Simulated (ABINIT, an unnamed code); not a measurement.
## MoSe2 (P6_3/mmc): one start, several treatments of the self-energy

How much does the gap of MoSe2 (P6_3/mmc) depend on the approximation to the self-energy?

Method: PBE and many-body steps on it, plane waves, in ABINIT 10.8.3.

The database entry behind the starting cell has ideal inner coordinates that were not refined, so it need not match the best structure at ambient conditions.

## (1) The structure

The structure is hexagonal, space group P6_3/mmc (No. 194). Conventional cell: a = 3.288 Å, b = 3.288 Å, c = 12.900 Å, α = 90.00°, β = 90.00°, γ = 120.00°. Mo has 6 Se at 2.49 Å nearest. Se has 3 Mo at 2.49 Å nearest. Farther neighbours and most contacts between anions are not listed.

The cell and positions come from the Crystallography Open Database and are kept as given unless a step says otherwise.

## (2) Empty states on the mesh, 6×6×1 mesh, 464 bands

This step: ABINIT 10.8.3; DFT, PBE, plane waves, norm-conserving pseudopotentials.

The sums over transitions need many empty states on a uniform mesh; this step solves for them.

Input file run.abi:

```
acell 3*1.0 Angstrom
rprim 
  3.287999999975 0.000000000006 0.000000000000
  -1.643999999993 2.847491527619 0.000000000000
  0.000000000000 0.000000000000 12.900000000000
ntypat 2
znucl 42 34
natom 6
typat 1 1 2 2 2 2
xred 
  0.333333333333 0.666666666667 0.250000000000
  0.666666666667 0.333333333333 0.750000000000
  0.333333333333 0.666666666667 0.625000000000
  0.666666666667 0.333333333333 0.125000000000
  0.333333333333 0.666666666667 0.875000000000
  0.666666666667 0.333333333333 0.375000000000
pp_dirpath "pseudos"
pseudos "Mo.upf, Se.upf"
ecut 48
ngkpt 6 6 1
nshiftk 1
shiftk 0 0 0
kptopt 1
chksymbreak 0
iscf -2
irdden 1
istwfk *1
nband 464
nbdbuf 42
tolwfr 1e-09
nstep 60
prtvol 0
indata_prefix "in"
outdata_prefix "out"
tmpdata_prefix "tmp"
```

Started as:

```sh
$ OMP_NUM_THREADS=1 mpirun -n 16 abinit run.abi > log
```

Numbers of over 12 decimals in the logs are rounded to 6 here.

What it wrote:

```text
.Version 10.8.3 of ABINIT. v10.8.2 released Aug 2026.

 Symmetries : space group P6_3/m m c (#194); Bravais hP (primitive hexag.)
[... echo of the input left out ...]
== DATASET  1 ==================================================================
-   mpi_nproc: 16, omp_nthreads: 1 (-1 if OMP is not activated)
-    --> not optimal distribution: autoparal keyword recommended in input file <--

--- !DatasetInfo
iteration_state: {dtset: 1, }
dimensions: {natom: 6, nkpt: 7, mband: 464, nsppol: 1, nspinor: 1, nspden: 1, mpw: 12975, }
[...]
4.62012    4.62012    4.62533    4.62533    4.65374    4.65382    4.68530    4.68604
   4.69739    4.69899    4.70031    4.70216    4.70509    4.70831    4.71231    4.71831
 prteigrs : prtvol=0 or 1, do not print more k-points.

== END DATASET(S) ==============================================================
================================================================================

 -outvars: echo values of variables after computation  --------
            nband         464
             nkpt           7
          spgroup         194
 [... the other variables as echoed above ...]

 Calculation completed.
```

It took 13 min on 16 MPI ranks of Intel Xeon 6975P-C (Granite Rapids), shared host; peak memory 2.2 GiB; 3.3 h of CPU time.

Numbers from this step:

```yaml
gap: 0.8933 eV
k_of_the_valence_top: 0, 0, 0
k_of_the_conduction_bottom: 0.3333, 0.3333, 0
least_direct_gap: 1.376 eV
k_points_computed: 7
lowest_point_of_the_top_converged_band_above_the_valence_top: 106.7911 eV
```

On this mesh the gap is 0.893 eV.

The density comes from a self-consistent run that is not shown.

## (3) Screening, 6×6×1 mesh, 209 bands, screening to 141.5 eV

The RPA dielectric matrix is built and inverted for each q.

This step: RPA screening on PBE, plane waves, norm-conserving pseudopotentials.

Edit run.abi of step 2 so:

```diff
@@ -24,10 +24,11 @@
 chksymbreak 0
-iscf -2
-irdden 1
 istwfk *1
-nband 464
-nbdbuf 42
-tolwfr 1e-09
-nstep 60
-prtvol 0
+occopt 1
+irdwfk 1
+optdriver 3
+nband 209
+ecuteps 5.2
+inclvkb 2
+awtr 1
+symchi 1
 indata_prefix "in"
```

What it wrote:

```text
.Version 10.8.3 of ABINIT. v10.8.2 released Aug 2026.

 Symmetries : space group P6_3/m m c (#194); Bravais hP (primitive hexag.)
[... echo of the input left out ...]
== DATASET  1 ==================================================================
-   mpi_nproc: 16, omp_nthreads: 1 (-1 if OMP is not activated)

--- !DatasetInfo
iteration_state: {dtset: 1, }
dimensions: {natom: 6, nkpt: 7, mband: 209, nsppol: 1, nspinor: 1, nspden: 1, mpw: 12975, }
cutoff_energies: {ecut:  48.0, pawecutdg:  -1.0, }
electrons: {nelect:   1.24000000E+02, charge:   0.00000000E+00, occopt:   1.00000000E+00, tsmear:   1.00000000E-02, }

 SCREENING: Calculation of the susceptibility and dielectric matrices

 Based on a program developped by R.W. Godby, V. Olevano, G. Onida, and L. Reining.
 Incorporated in ABINIT by V. Olevano, G.-M. Rignanese, and M. Torrent.
.Using double precision arithmetic ; gwpc =  8

[... cell and pseudopotentials left out ...]
--------------------------------------------------------------------------------

 ==== K-mesh for the wavefunctions ====
 Number of points in the irreducible wedge :     7
[... list of points left out ...]
 Together with 24 symmetry operations and time-reversal symmetry
 yields    36 points in the full Brillouin Zone.

 ==== Q-mesh for the screening function ====
 Number of points in the irreducible wedge :     7
[... list of points left out ...]
 Together with 24 symmetry operations and time-reversal symmetry
 yields    36 points in the full Brillouin Zone.

 setmesh: FFT mesh size selected  =    24x   24x  108
          total number of points  =        62208

 vcoul_init : cutoff-mode = AUXILIARY_FUNCTION
 q-points for optical limit:   1
     1)      0.000010    0.000020    0.000030

- screening: taking advantage of time-reversal symmetry
- Maximum band index for partially occupied states nbvw = 62
- Remaining bands to be divided among processors   nbcw = 147
- Number of bands treated by each node ~9

 Number of electrons calculated from density =  124.0000; Expected =  124.0000
 average of density, n =  0.152139
 r_s =    1.1620
 omega_plasma =   37.6250 [eV]

 calculating chi0 at frequencies [eV] :
  1    0.000000E+00    0.000000E+00
  2    0.000000E+00    3.762497E+01

--------------------------------------------------------------------------------
  q-point number  1        q = ( 0.000000, 0.000000, 0.000000) [r.l.u.]
--------------------------------------------------------------------------------
[... chi0 elements left out ...]
 For q-point:  0.000010 0.000020 0.000030
  dielectric constant =  15.7555
  dielectric constant without local fields =  17.5575

  Average fulfillment of the sum rule on Im[epsilon] for q-point    1 :     41.76  [%]
[... wings left out ...]
  q-point number  2        q = ( 0.166667, 0.000000, 0.000000) [r.l.u.]
--------------------------------------------------------------------------------
[... chi0 elements left out ...]
  Average fulfillment of the sum rule on Im[epsilon] for q-point    2 :     42.97  [%]

 [... 5 further q-points ...]
```

Run time: 3.6 min. Hardware: 16 MPI ranks; peak memory 12 GiB.

This step gave:

| Property | Result |
| --- | --- |
| ε∞ with local fields, on this mesh, along the program's q direction | 15.76 |
| the same without local fields | 17.56 |
| plasma frequency | 37.62 eV |
| plane waves in the screening matrix | 463 |

Local fields lower ε∞ by 10 %. On a Γ-centred mesh this coarse the value itself is usually too large, while a short band sum pulls it down.

## (4) G0W0, Godby-Needs plasmon pole

The self-energy is evaluated for the states that the input lists, and the levels follow from it, in one-shot runs by the linearised quasiparticle equation.

This step: G0W0 on PBE, plane waves, norm-conserving pseudopotentials.

Edit run.abi of step 3 so:

```diff
@@ -27,8 +27,17 @@
 irdwfk 1
-optdriver 3
+optdriver 4
 nband 209
+gwcalctyp 0
+ecutsigx 48
+symsigma 1
+nkptgw 2
+kptgw 
+  0.0000000000 0.0000000000 0.0000000000
+  0.3333333333 0.3333333333 0.0000000000
+bdgw 
+  61 64
+  61 64
 ecuteps 5.2
-inclvkb 2
-awtr 1
-symchi 1
+irdscr 1
+ppmodel 1
 indata_prefix "in"
```

What it wrote:

```text
.Version 10.8.3 of ABINIT. v10.8.2 released Aug 2026.

 Symmetries : space group P6_3/m m c (#194); Bravais hP (primitive hexag.)
[... echo of the input left out ...]
== DATASET  1 ==================================================================
-   mpi_nproc: 16, omp_nthreads: 1 (-1 if OMP is not activated)

--- !DatasetInfo
iteration_state: {dtset: 1, }
dimensions: {natom: 6, nkpt: 7, mband: 209, nsppol: 1, nspinor: 1, nspden: 1, mpw: 12975, }
cutoff_energies: {ecut:  48.0, pawecutdg:  -1.0, }
electrons: {nelect:   1.24000000E+02, charge:   0.00000000E+00, occopt:   1.00000000E+00, tsmear:   1.00000000E-02, }

 SIGMA: Calculation of the GW corrections

 Based on a program developped by R.W. Godby, V. Olevano, G. Onida, and L. Reining.
 Incorporated in ABINIT by V. Olevano, G.-M. Rignanese, and M. Torrent.
.Using double precision arithmetic ; gwpc =  8

[... cell and pseudopotentials left out ...]
--------------------------------------------------------------------------------

 ==== K-mesh for the wavefunctions ====
 Number of points in the irreducible wedge :     7
[... list of points left out ...]
 Together with 24 symmetry operations and time-reversal symmetry
 yields    36 points in the full Brillouin Zone.

 ==== Q-mesh for screening function ====
 Number of points in the irreducible wedge :     7
[... list of points left out ...]
 Together with 24 symmetry operations and time-reversal symmetry
 yields    36 points in the full Brillouin Zone.

 vcoul_init : cutoff-mode = AUXILIARY_FUNCTION
 q-points for optical limit:   1
     1)      0.000010    0.000020    0.000030
 setmesh: FFT mesh size selected  =    36x   36x  160
          total number of points  =       207360

 Number of electrons calculated from density =  124.0000; Expected =  124.0000
 average of density, n =  0.152139
 r_s =    1.1620
 omega_plasma =   37.6250 [eV]

 === KS Band Gaps ===
  >>>> For spin  1
   Minimum direct gap =   1.3759 [eV], located at k-point      :   0.3333  0.3333  0.0000
   Fundamental gap    =   0.8933 [eV], Top of valence bands at :   0.0000  0.0000  0.0000
                                       Bottom of conduction at :   0.3333  0.3333  0.0000
 SIGMA fundamental parameters:
 PLASMON POLE MODEL  1
 number of plane-waves for SigmaX                12965
 number of plane-waves for SigmaC and W            463
 number of plane-waves for wavefunctions         12965
 number of bands                                   209
 number of independent spin polarizations            1
 number of spinorial components                      1
 number of k-points in IBZ                           7
 number of q-points in IBZ                           7
 number of symmetry operations                      24
 number of k-points in BZ                           36
 number of q-points in BZ                           36
 number of frequencies for dSigma/dE                 9
 frequency step for dSigma/dE [eV]                0.25
 number of omega for Sigma on real axis              0
 max omega for Sigma on real axis  [eV]           0.00
 zcut for avoiding poles [eV]                     0.10

 EPSILON^-1 parameters (SCR file):
 dimension of the eps^-1 matrix on file            463
 dimension of the eps^-1 matrix used               463
 number of plane-waves for wavefunctions         12965
 number of bands                                   209
 number of q-points in IBZ                           7
 number of frequencies                               2
 number of real frequencies                          1
 number of imag frequencies                          1

 matrix elements of self-energy operator (all in [eV])

 Perturbative Calculation

--- !SelfEnergy_ee
iteration_state: {dtset: 1, }
kpoint     : [   0.000,    0.000,    0.000, ]
spin       : 1
KS_gap     :    2.414
QP_gap     :    2.800
Delta_QP_KS:    0.386
data: !SigmaeeData |
     Band     E0 <VxcDFT>   SigX SigC(E0)      Z dSigC/dE  Sig(E)    E-E0       E
       61   8.363 -14.862 -17.033   1.961   0.802  -0.247 -15.030  -0.169   8.195
       62   9.239 -16.961 -17.537   0.917   0.788  -0.270 -16.693   0.268   9.507
       63  11.653 -16.441 -12.097  -3.523   0.796  -0.256 -15.787   0.654  12.307
       64  11.653 -16.441 -12.097  -3.523   0.796  -0.256 -15.787   0.654  12.307

--- !SelfEnergy_ee
iteration_state: {dtset: 1, }
kpoint     : [   0.333,    0.333,    0.000, ]
spin       : 1
KS_gap     :    1.376
QP_gap     :    1.819
Delta_QP_KS:    0.443
data: !SigmaeeData |
     Band     E0 <VxcDFT>   SigX SigC(E0)      Z dSigC/dE  Sig(E)    E-E0       E
       61   8.583 -16.246 -16.767   0.837   0.787  -0.270 -15.997   0.249   8.832
       62   8.756 -16.754 -17.196   0.823   0.786  -0.272 -16.455   0.299   9.055
       63  10.132 -17.558 -13.413  -3.198   0.783  -0.276 -16.816   0.742  10.874
       64  10.132 -17.558 -13.413  -3.198   0.783  -0.276 -16.816   0.742  10.874

== END DATASET(S) ==============================================================
================================================================================

 -outvars: echo values of variables after computation  --------
           etotal      0.0000000000E+00
            nband         209
             nkpt           7
          spgroup         194
 [... the other variables as echoed above ...]

 Calculation completed.
```

Run time: 24 s. Hardware: 16 MPI ranks; peak memory 5.8 GiB.

Numbers from this step:

```
G0W0 gap on the points computed              : 1.367 eV
starting gap on the mesh                     : 0.8933 eV
k of the valence top                         : 0, 0, 0
k of the conduction bottom                   : 0.3333, 0.3333, 0
Z at the valence top                         : 0.788
Z at the conduction bottom                   : 0.783
least direct G0W0 gap on the computed points : 1.819 eV
```

The gap on the mesh goes from 0.89 eV to 1.37 eV, a correction of +0.47 eV.

## (5) G0W0, Engel-Farid plasmon pole

Edit run.abi of step 4 so:

```diff
@@ -41,3 +41,3 @@
 irdscr 1
-ppmodel 1
+ppmodel 4
 indata_prefix "in"
```

What it wrote:

```text
.Version 10.8.3 of ABINIT. v10.8.2 released Aug 2026.

 Symmetries : space group P6_3/m m c (#194); Bravais hP (primitive hexag.)
[... echo of the input left out ...]
== DATASET  1 ==================================================================
-   mpi_nproc: 16, omp_nthreads: 1 (-1 if OMP is not activated)

--- !DatasetInfo
iteration_state: {dtset: 1, }
dimensions: {natom: 6, nkpt: 7, mband: 209, nsppol: 1, nspinor: 1, nspden: 1, mpw: 12975, }
cutoff_energies: {ecut:  48.0, pawecutdg:  -1.0, }
electrons: {nelect:   1.24000000E+02, charge:   0.00000000E+00, occopt:   1.00000000E+00, tsmear:   1.00000000E-02, }

 SIGMA: Calculation of the GW corrections

 Based on a program developped by R.W. Godby, V. Olevano, G. Onida, and L. Reining.
 Incorporated in ABINIT by V. Olevano, G.-M. Rignanese, and M. Torrent.
.Using double precision arithmetic ; gwpc =  8

[... cell and pseudopotentials left out ...]
--------------------------------------------------------------------------------

 ==== K-mesh for the wavefunctions ====
 Number of points in the irreducible wedge :     7
[... list of points left out ...]
 Together with 24 symmetry operations and time-reversal symmetry
 yields    36 points in the full Brillouin Zone.

 ==== Q-mesh for screening function ====
 Number of points in the irreducible wedge :     7
[... list of points left out ...]
 Together with 24 symmetry operations and time-reversal symmetry
 yields    36 points in the full Brillouin Zone.

 vcoul_init : cutoff-mode = AUXILIARY_FUNCTION
 q-points for optical limit:   1
     1)      0.000010    0.000020    0.000030
 setmesh: FFT mesh size selected  =    36x   36x  160
          total number of points  =       207360

 Number of electrons calculated from density =  124.0000; Expected =  124.0000
[...]
number of omega for Sigma on real axis              0
 max omega for Sigma on real axis  [eV]           0.00
 zcut for avoiding poles [eV]                     0.10

 EPSILON^-1 parameters (SCR file):
 dimension of the eps^-1 matrix on file            463
 dimension of the eps^-1 matrix used               463
 number of plane-waves for wavefunctions         12965
 number of bands                                   209
 number of q-points in IBZ                           7
 number of frequencies                               2
 number of real frequencies                          1
 number of imag frequencies                          1

 matrix elements of self-energy operator (all in [eV])

 Perturbative Calculation

--- !SelfEnergy_ee
iteration_state: {dtset: 1, }
kpoint     : [   0.000,    0.000,    0.000, ]
spin       : 1
KS_gap     :    2.414
QP_gap     :    2.797
Delta_QP_KS:    0.382
data: !SigmaeeData |
     Band     E0 <VxcDFT>   SigX SigC(E0)      Z dSigC/dE  Sig(E)    E-E0       E
       61   8.363 -14.862 -17.033   1.752   0.811  -0.233 -15.202  -0.340   8.023
       62   9.239 -16.961 -17.537   0.811   0.797  -0.255 -16.774   0.187   9.426
       63  11.653 -16.441 -12.097  -3.636   0.805  -0.242 -15.871   0.570  12.223
[...]
--- !SelfEnergy_ee
iteration_state: {dtset: 1, }
kpoint     : [   0.333,    0.333,    0.000, ]
spin       : 1
KS_gap     :    1.376
QP_gap     :    1.854
Delta_QP_KS:    0.479
data: !SigmaeeData |
     Band     E0 <VxcDFT>   SigX SigC(E0)      Z dSigC/dE  Sig(E)    E-E0       E
[...]
63  10.132 -17.558 -13.413  -3.255   0.793  -0.261 -16.852   0.706  10.838
       64  10.132 -17.558 -13.413  -3.255   0.793  -0.261 -16.852   0.706  10.838

== END DATASET(S) ==============================================================
================================================================================

 -outvars: echo values of variables after computation  --------
           etotal      0.0000000000E+00
            nband         209
             nkpt           7
          spgroup         194
 [... the other variables as echoed above ...]

 Calculation completed.
```

Wall time 19 s (16 MPI ranks); peak memory 5.9 GiB.

This step gave:

- G0W0 gap on the points computed: 1.412 eV
- starting gap on the mesh: 0.8933 eV
- k of the valence top: 0, 0, 0
- k of the conduction bottom: 0.3333, 0.3333, 0
- Z at the valence top: 0.797
- Z at the conduction bottom: 0.793
- least direct G0W0 gap on the computed points: 1.855 eV

Against G0W0 in ABINIT (6×6×1 mesh, 209 bands, screening to 141.5 eV, Godby-Needs plasmon pole), the gap moves by +0.045 eV.

## (6) G0W0, Hybertsen-Louie plasmon pole

Edit run.abi of step 5 so:

```diff
@@ -41,3 +41,3 @@
 irdscr 1
-ppmodel 4
+ppmodel 2
 indata_prefix "in"
```

What it wrote:

```text
.Version 10.8.3 of ABINIT. v10.8.2 released Aug 2026.

 Symmetries : space group P6_3/m m c (#194); Bravais hP (primitive hexag.)
[... echo of the input left out ...]
== DATASET  1 ==================================================================
-   mpi_nproc: 16, omp_nthreads: 1 (-1 if OMP is not activated)

--- !DatasetInfo
iteration_state: {dtset: 1, }
dimensions: {natom: 6, nkpt: 7, mband: 209, nsppol: 1, nspinor: 1, nspden: 1, mpw: 12975, }
cutoff_energies: {ecut:  48.0, pawecutdg:  -1.0, }
[...]
Band     E0 <VxcDFT>   SigX SigC(E0)      Z dSigC/dE  Sig(E)    E-E0       E
[...]
63  10.132 -17.558 -13.413  -3.360   0.860  -0.163 -16.883   0.675  10.807
       64  10.132 -17.558 -13.413  -3.360   0.860  -0.163 -16.883   0.675  10.807

== END DATASET(S) ==============================================================
================================================================================

 -outvars: echo values of variables after computation  --------
           etotal      0.0000000000E+00
            nband         209
             nkpt           7
          spgroup         194
 [... the other variables as echoed above ...]

 Calculation completed.
```

Run time: 20 s. Hardware: 16 MPI ranks; peak memory 6.2 GiB; 5.2 min of CPU time.

Numbers from this step:

* G0W0 gap on the points computed: 1.502 eV
* starting gap on the mesh: 0.8933 eV
* k of the valence top: 0, 0, 0
* k of the conduction bottom: 0.3333, 0.3333, 0
* least direct G0W0 gap on the computed points: 1.910 eV

Against G0W0 in ABINIT (6×6×1 mesh, 209 bands, screening to 141.5 eV, Godby-Needs plasmon pole), the gap moves by +0.135 eV.

(Continued in part 2 of 2.)

[Paths, hosts, dates, memory and timing lines, banners, echoed tables and standing remarks are left out of the program output.]

[Logs are printed without paths, hosts, clocks, repeated set-up lines and the standing remarks that a program may print on its own settings, such as how far it seeks lower states.]

[Runs of the session that timed out or met a known fault of the program may be left out.]

[Hosts, paths, dates, database ids (printed as entryN), source tags and the programs' standing remarks are cut or masked in the printed files.]

[G0W0 gaps are taken among the corrected bands and points alone; a level outside them can change the order at an edge.]

[Where the unnamed code stands beside ABINIT at settings called matched, ABINIT's density can come from a denser mesh and the files from another edition; pairs whose starting gaps differed by over 0.03 eV were left out, so agreement reads better than it is.]
